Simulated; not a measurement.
**ZnS: convergence and level of theory in optics**

Aim: to see which settings the spectrum of ZnS depends on, and what each costs. The cell comes from an older database entry, whose edges can differ from later determinations, mostly by under a per cent.

Main program and level: unnamed code; DFT, PBE, plane-wave PAW, default files, scalar-relativistic, independent-particle optical response without local fields.

The database entry behind the starting cell differs from later determinations by our own check (about 0.1 % short), so it need not match the best structure at ambient conditions.

In doubt: masses and optical values from hybrid runs of this build are listed as unsure, which bears on optical spectra.

### 1. The structure

Symmetry: F-43m, No. 216, cubic system. Conventional cell: a = 5.404 Å, b = 5.404 Å, c = 5.404 Å, α = 90.00°, β = 90.00°, γ = 90.00°. Nearest to Zn lie 4 S at 2.34 Å. Nearest to S lie 4 Zn at 2.34 Å. Farther neighbours and most contacts between anions are not listed.

### 2. Spectrum

With the density converged, the vertical transitions are summed over the zone.

input.yaml

```yaml
crystal:
  lattice:
    - [0.0, 2.702, 2.702]
    - [2.702, 0.0, 2.702]
    - [2.702, 2.702, 0.0]
  atoms:
    - { symbol: Zn, position: [0.75, 0.75, 0.75] }
    - { symbol: S, position: [0.0, 0.0, 0.0] }
kpoints:
  mp_grid: { grid: [7, 7, 7] }
scf:
  occupations: { method: fixed }
hamiltonian:
  xc: pbe
  pseudopotentials: { kind: paw }
output:
  optics:
    e_range: [0, 20]
    de: 0.05
    sigma: 0.1
    nscf_kmesh: { grid: [8, 8, 8] }
    bands: { spectra_wanted_up_to: 20 }
```

On the command line:

```sh
> dft run input.yaml --threads 4 --pin off --max-ram 8192MiB --backend cpu --events-out ev --progress --plain --runs-dir out
```

Numbers of over 12 decimals in the logs are rounded to 6 here.

The program printed:

```text
[...]
Crystal: 2 atoms, lattice volume = 39.454 Å³
Basis set: ecut = 420 eV, 749 PW (Γ)
Bands: 13, of which v1, the nominal top of the filled ones, is band 9 counted from 1 (8 counted from 0)
[...]
Space group: F-43m (ITA 216), of the structure as read, at distance tolerance 3.4e-5 Å
k-points: 20 of 343 (time reversal used)
[...]
preconditioner: auto → none  [insulator: Δε(μ)=2.102 eV  Ē_g=12.200 eV  n_scr=14 (ndim 8)  ℏωp=25.1 eV  f_vac=0.026  ε∞_Penn≈5.2]
[...]
SCF 1 converged in 8 iterations: F = -4222.729307 eV  dr2 = 3.64e-12
[...]
SCF converged after 8 iterations
Free energy (F): -4222.729307 eV
[...]
Fermi energy:    5.787483 eV
[...]
(head of the table of spectra)
# eps_inf(xx yy zz) = 6.304767 6.304767 6.304767
# eps_inf_bands = all
# eps_inf_summed_bands(xx yy zz) = 6.242692 6.242692 6.242692
# eps_inf_completed(xx yy zz) = 6.304767 6.304767 6.304767
# k_sum = mesh_cells
# eps2_relative_error = 0.0016
# eps_inf_relative_error = 0.0037
# f_sum_n_eff(xx yy zz) = 8.927285 8.927285 8.927285 of n_electrons = 18.000000
# f_sum_n_eff_momentum_only(xx yy zz) = 9.714869 9.714869 9.714869
# n_bands = 30
# n_bands_set_by = photon_energy
# valid_up_to_ev = 31.528498
# evaluated_top_ev = 47.500000
# all_electron_strengths = true
# band_completion = completed
# lanczos_steps = 8
# wanted_up_to_ev = 20.000000
# change_inside_cells = 0.0003 (estimated)
```

Run time: 4.1 s. Hardware: 4 threads of Arm Neoverse V2, shared host; peak memory 0.51 GiB.

Numbers from this step:

| Property | Result |
| --- | --- |
| electronic dielectric constant ε∞, mean over x, y and z (by symmetry where fewer were run) | 6.305 |
| absorption onset, first axis (α over 10⁴ cm⁻¹, or the direct gap if that lies higher) | 2.145 eV |
| main peak of Im epsilon, first axis | 5.939 eV |
| photocurrent from vertical transitions in a film 500 nm thick on a perfect mirror (two passes), AM1.5G, no front reflection, all carriers collected | 11.35 mA/cm² |
| least direct gap on the mesh | 2.109 eV |
| bands summed | 30 |
| spectra valid up to | 31.53 eV |
| program's estimate of the k-sum error in Im epsilon | 0.16 % |
| electrons in the f-sum | 8.927 |

The Im ε, any direction has structure finer than the step of the table below, so its rows give means over 0.5 eV, whole bins alone (the curve runs from 0 to 20 eV). Peaks (eV: height): 5.95: 21.8, 7.40: 10.6.

Im ε, any direction against photon energy; means over each step:

| photon energy (eV) | Im ε, any direction |
| --- | --- |
| 1.5 | 0 |
| 2.0 | 0.115 |
| 2.5 | 0.823 |
| 3.0 | 1.23 |
| 3.5 | 1.73 |
| 4.0 | 3.81 |
| 4.5 | 6.18 |
| 5.0 | 5.42 |
| 5.5 | 6.90 |
| 6.0 | 16.7 |
| 6.5 | 9.48 |
| 7.0 | 6.71 |
| 7.5 | 9.34 |
| 8.0 | 7.51 |
| 8.5 | 5.07 |
| 9.0 | 3.81 |
| 9.5 | 2.78 |
| 10.0 | 2.49 |
| 10.5 | 2.80 |
| 11.0 | 2.03 |
| 11.5 | 1.59 |
| 12.0 | 1.58 |
| 12.5 | 1.36 |
| 13.0 | 1.09 |
| 13.5 | 1.06 |
| 14.0 | 0.864 |
| 14.5 | 0.615 |
| 15.0 | 0.548 |
| 15.5 | 0.512 |
| 16.0 | 0.438 |
| 16.5 | 0.451 |
| 17.0 | 0.447 |
| 17.5 | 0.407 |
| 18.0 | 0.407 |
| 18.5 | 0.343 |
| 19.0 | 0.455 |
| 19.5 | 0.443 |

### 3. Base functional on a coarse mesh, 7×7×7

A hybrid is affordable only on a coarse mesh and without interpolation, so the base functional is run as a yardstick in that way too.

input.yaml, the sections that differ from step 2:

```yaml
kpoints:
  mp_grid: { grid: [6, 6, 6] }
scf:
  occupations: { method: fixed }
  n_extra_bands: 12
output:
  optics:
    e_range: [0, 12]
    de: 0.05
    sigma: 0.2
    nscf_kmesh: { grid: [7, 7, 7] }
    kdotp_interpolation: "off"
    bands: scf
# crystal, hamiltonian: as in step 2
```

The program printed:

```text
[...]
Crystal: 2 atoms, lattice volume = 39.454 Å³
Basis set: ecut = 420 eV, 749 PW (Γ)
Bands: 21, of which v1, the nominal top of the filled ones, is band 9 counted from 1 (8 counted from 0)
[...]
k-points: 16 of 216 (time reversal used)
[...]
SCF 1 converged in 9 iterations: F = -4222.727046 eV  dr2 = 9.92e-13
[...]
SCF converged after 9 iterations
Free energy (F): -4222.727046 eV
[...]
Fermi energy:    5.789194 eV
[...]
(head of the table of spectra)
# eps_inf(xx yy zz) = 6.408879 6.408879 6.408879
# eps_inf_bands = summed_by_request
# eps_inf_summed_bands(xx yy zz) = 6.408879 6.408879 6.408879
# k_sum = mesh_points (output.optics.kdotp_interpolation: off)
# eps_inf_relative_error = 0.0453
# f_sum_n_eff(xx yy zz) = 8.135863 8.135863 8.135863 of n_electrons = 18.000000
# f_sum_n_eff_momentum_only(xx yy zz) = 9.043974 9.043974 9.043974
# n_bands = 21
# valid_up_to_ev = 19.911568
# evaluated_top_ev = 39.450000
# all_electron_strengths = true
```

Elapsed: 1.2 s, on 4 threads; peak memory 0.29 GiB; 3.7 s of CPU time.

Read-outs, printed or worked out from the files:

* electronic dielectric constant ε∞, mean over x, y and z (by symmetry where fewer were run): 6.409
* least direct gap on the mesh: 2.108 eV
* bands summed: 21
* spectra valid up to: 19.91 eV
* electrons in the f-sum: 8.136

The sum runs over mesh points 0.29 Å⁻¹ apart with no interpolation, so peaks are partly noise of the mesh and static values carry its error.

The runs together. Table of Im ε by photon energy; read off at these points:

| photon energy (eV) | base run | base functional on a coarse mesh, 7×7×7 |
| --- | --- | --- |
| 1.0 | 0 | 0 |
| 2.0 | 0.0141 | 1.54 |
| 3.0 | 1.22 | 0.971 |
| 4.0 | 3.27 | 7.98 |
| 5.0 | 5.37 | 8.90 |
| 6.0 | 20.1 | 17.2 |
| 7.0 | 6.39 | 6.44 |
| 7.4 | 10.6 | 13.2 |
| 8.0 | 7.43 | 5.12 |
| 9.0 | 3.82 | 5.56 |
| 10.0 | 2.43 | 1.81 |
| 11.0 | 2.02 | 2.62 |
| 12.0 | 1.58 | 1.34 |
| 13.0 | 1.09 | - |
| 14.0 | 0.888 | - |
| 15.0 | 0.547 | - |
| 16.0 | 0.419 | - |
| 17.0 | 0.452 | - |
| 18.0 | 0.413 | - |
| 19.0 | 0.472 | - |
| 20.0 | 0.293 | - |

ε∞ goes from 6.30 to 6.41 and the least direct gap stays at 2.11 eV, in 30 % of the base run's time. The lines are 0.2 eV wide here and 0.1 eV there, which moves peaks by itself. This run lacks the estimate for the higher bands; the summed bands alone gave 6.24 in the other.

### 4. Hybrid HSE06

With a share of exact exchange the empty bands move up; the electron-hole attraction is still left out at this level.

This step: DFT, HSE06, plane-wave PAW, default files, scalar-relativistic, independent-particle optical response without local fields.

Changes to input.yaml since step 3:

```diff
@@ -14,3 +14,3 @@
 hamiltonian:
-  xc: pbe
+  xc: hse06
   pseudopotentials: { kind: paw }
@@ -22,3 +22,2 @@
     nscf_kmesh: { grid: [7, 7, 7] }
-    kdotp_interpolation: "off"
     bands: scf
```

The program printed:

```text
[...]
Crystal: 2 atoms, lattice volume = 39.454 Å³
Basis set: ecut = 420 eV, 749 PW (Γ)
Bands: 21, of which v1, the nominal top of the filled ones, is band 9 counted from 1 (8 counted from 0)
[...]
k-points: 16 of 216 (time reversal used)
[...]
SCF 4 converged in 3 iterations: F = -4223.401178 eV  dr2 = 6.07e-12
[...]
Free energy (F): -4223.401178 eV
[...]
Fermi energy:    5.052605 eV
[...]
(head of the table of spectra)
# eps_inf(xx yy zz) = 4.932798 4.932798 4.932798
# eps_inf_bands = summed_by_request
# eps_inf_summed_bands(xx yy zz) = 4.932798 4.932798 4.932798
# k_sum = mesh_points (a hybrid's exchange is known at the k-points alone)
# f_sum_n_eff(xx yy zz) = 9.132368 9.132368 9.132368 of n_electrons = 18.000000
# f_sum_n_eff_momentum_only(xx yy zz) = 7.870375 7.870375 7.870375
# n_bands = 21
# valid_up_to_ev = 14.066718
# evaluated_top_ev = 42.900000
# all_electron_strengths = true
```

Elapsed: 3.9 min, on 4 threads; peak memory 1.2 GiB; 15 min of CPU time.

Read-outs, printed or worked out from the files:

* electronic dielectric constant ε∞, mean over x, y and z (by symmetry where fewer were run): 4.933
* least direct gap on the mesh: 3.336 eV
* spectra valid up to: 14.07 eV
* electrons in the f-sum: 9.132

The sum runs over mesh points 0.29 Å⁻¹ apart with no interpolation, so peaks are partly noise of the mesh and static values carry its error.

The Im ε has structure finer than the step of the table below, so its rows give means over 0.25 eV, whole bins alone (the curve runs from 0 to 12 eV). Peaks (eV: height): yardstick 3.250: 4.69, 4.100: 10.2, 5.200: 13.1, 5.900: 19.1, 7.400: 13.2, 9.050: 5.70; hybrid HSE06 4.500: 3.42, 5.400: 7.78, 6.550: 12.7, 7.150: 13.4, 8.650: 12.1, 10.450: 5.18.

The runs together. Im ε against photon energy; means over each step:

| photon energy (eV) | yardstick | hybrid HSE06 |
| --- | --- | --- |
| 1.50 | 0.00124 | 0 |
| 1.75 | 0.156 | 0 |
| 2.00 | 1.44 | 0 |
| 2.25 | 1.23 | 0 |
| 2.50 | 0.0960 | 0 |
| 2.75 | 0.0320 | 0.00114 |
| 3.00 | 1.25 | 0.113 |
| 3.25 | 4.07 | 0.833 |
| 3.50 | 1.29 | 0.581 |
| 3.75 | 1.20 | 0.0362 |
| 4.00 | 7.52 | 0.0294 |
| 4.25 | 7.18 | 1.02 |
| 4.50 | 1.09 | 2.97 |
| 4.75 | 1.91 | 0.838 |
| 5.00 | 8.75 | 0.593 |
| 5.25 | 11.8 | 4.87 |
| 5.50 | 6.32 | 6.48 |
| 5.75 | 12.3 | 1.55 |
| 6.00 | 16.1 | 0.575 |
| 6.25 | 7.57 | 5.07 |
| 6.50 | 8.16 | 11.6 |
| 6.75 | 7.36 | 9.43 |
| 7.00 | 6.89 | 10.4 |
| 7.25 | 11.4 | 11.7 |
| 7.50 | 12.6 | 7.18 |
| 7.75 | 8.23 | 7.08 |
| 8.00 | 5.29 | 6.82 |
| 8.25 | 6.13 | 6.69 |
| 8.50 | 5.44 | 9.71 |
| 8.75 | 3.68 | 11.3 |
| 9.00 | 5.31 | 9.19 |
| 9.25 | 4.15 | 6.26 |
| 9.50 | 1.86 | 5.81 |
| 9.75 | 1.36 | 5.79 |
| 10.00 | 1.79 | 3.50 |
| 10.25 | 2.24 | 3.83 |
| 10.50 | 2.97 | 4.93 |
| 10.75 | 2.69 | 3.12 |
| 11.00 | 2.64 | 1.53 |
| 11.25 | 2.48 | 1.20 |
| 11.50 | 1.35 | 1.79 |
| 11.75 | 1.38 | 1.12 |

Against “base functional on a coarse mesh, 7×7×7”: ε∞ goes from 6.41 to 4.93 and the least direct gap goes from 2.11 to 3.34 eV, at 188 times that run's time.

### 5. Functional LDA

The cell stays as it is, so only the potential changes with the functional.

This step: DFT, LDA, plane-wave PAW, default files, scalar-relativistic, independent-particle optical response without local fields.

input.yaml

```yaml
crystal:
  lattice:
    - [0.0, 2.702, 2.702]
    - [2.702, 0.0, 2.702]
    - [2.702, 2.702, 0.0]
  atoms:
    - { symbol: Zn, position: [0.75, 0.75, 0.75] }
    - { symbol: S, position: [0.0, 0.0, 0.0] }
kpoints:
  mp_grid: { grid: [7, 7, 7] }
scf:
  occupations: { method: fixed }
hamiltonian:
  xc: lda
  pseudopotentials: { kind: paw }
output:
  optics:
    e_range: [0, 20]
    de: 0.05
    sigma: 0.1
    nscf_kmesh: { grid: [8, 8, 8] }
    bands: { spectra_wanted_up_to: 20 }
```

The program printed:

```text
[...]
Crystal: 2 atoms, lattice volume = 39.454 Å³
Basis set: ecut = 420 eV, 749 PW (Γ)
Bands: 13, of which v1, the nominal top of the filled ones, is band 9 counted from 1 (8 counted from 0)
[...]
k-points: 20 of 343 (time reversal used)
[...]
SCF 1 converged in 8 iterations: F = -4117.403694 eV  dr2 = 1.45e-12
[...]
SCF converged after 8 iterations
Free energy (F): -4117.403694 eV
[...]
Fermi energy:    5.507422 eV
[...]
(head of the table of spectra)
# eps_inf(xx yy zz) = 6.702990 6.702990 6.702990
# eps_inf_bands = all
# eps_inf_summed_bands(xx yy zz) = 6.640406 6.640406 6.640406
# eps_inf_completed(xx yy zz) = 6.702990 6.702990 6.702990
# k_sum = mesh_cells
# eps2_relative_error = 0.0016
# eps_inf_relative_error = 0.0037
# f_sum_n_eff(xx yy zz) = 8.918023 8.918023 8.918023 of n_electrons = 18.000000
# f_sum_n_eff_momentum_only(xx yy zz) = 9.755389 9.755389 9.755389
# n_bands = 30
# n_bands_set_by = photon_energy
# valid_up_to_ev = 31.303349
# evaluated_top_ev = 47.250000
# all_electron_strengths = true
# band_completion = completed
# lanczos_steps = 8
# wanted_up_to_ev = 20.000000
# change_inside_cells = 0.0003 (estimated)
```

Run time: 4.1 s. Hardware: 4 threads; peak memory 0.51 GiB; 15 s of CPU time.

Read-outs, printed or worked out from the files:

* electronic dielectric constant ε∞, mean over x, y and z (by symmetry where fewer were run): 6.703
* absorption onset, first axis (α over 10⁴ cm⁻¹, or the direct gap if that lies higher): 1.897 eV
* main peak of Im epsilon, first axis: 5.765 eV
* photocurrent from vertical transitions in a film 500 nm thick on a perfect mirror (two passes), AM1.5G, no front reflection, all carriers collected: 16.67 mA/cm²
* least direct gap on the mesh: 1.857 eV
* bands summed: 30
* spectra valid up to: 31.30 eV
* electrons in the f-sum: 8.918

The Im ε has structure finer than the step of the table below, so its rows give means over 1 eV, whole bins alone (the curve runs from 0 to 20 eV). Peaks (eV: height): base run 6.0: 21.8, 7.4: 10.6; functional LDA 5.8: 22.4, 7.2: 10.6.

The runs together. The Im ε by photon energy; means over each step:

| photon energy (eV) | base run | functional LDA |
| --- | --- | --- |
| 1 | 0 | 0 |
| 2 | 0.233 | 0.513 |
| 3 | 1.24 | 1.55 |
| 4 | 4.00 | 5.12 |
| 5 | 5.55 | 5.99 |
| 6 | 13.1 | 13.8 |
| 7 | 7.84 | 7.99 |
| 8 | 7.35 | 6.80 |
| 9 | 3.81 | 3.51 |
| 10 | 2.60 | 2.52 |
| 11 | 2.10 | 1.95 |
| 12 | 1.56 | 1.49 |
| 13 | 1.12 | 1.07 |
| 14 | 0.855 | 0.803 |
| 15 | 0.552 | 0.538 |
| 16 | 0.456 | 0.449 |
| 17 | 0.440 | 0.429 |
| 18 | 0.390 | 0.377 |
| 19 | 0.432 | 0.411 |

ε∞ goes from 6.30 to 6.70, the least direct gap goes from 2.11 to 1.86 eV, the onset goes from 2.14 to 1.90 eV and the main peak goes from 5.94 to 5.76 eV, at about the same cost.

(Part 1 of 2 ends here.)

[Logs are printed without paths, hosts, clocks, repeated set-up lines and the standing remarks that a program may print on its own settings, such as how far it seeks lower states.]

[Hosts, paths, dates, database ids (printed as entryN), source tags and the programs' standing remarks are cut or masked in the printed files.]
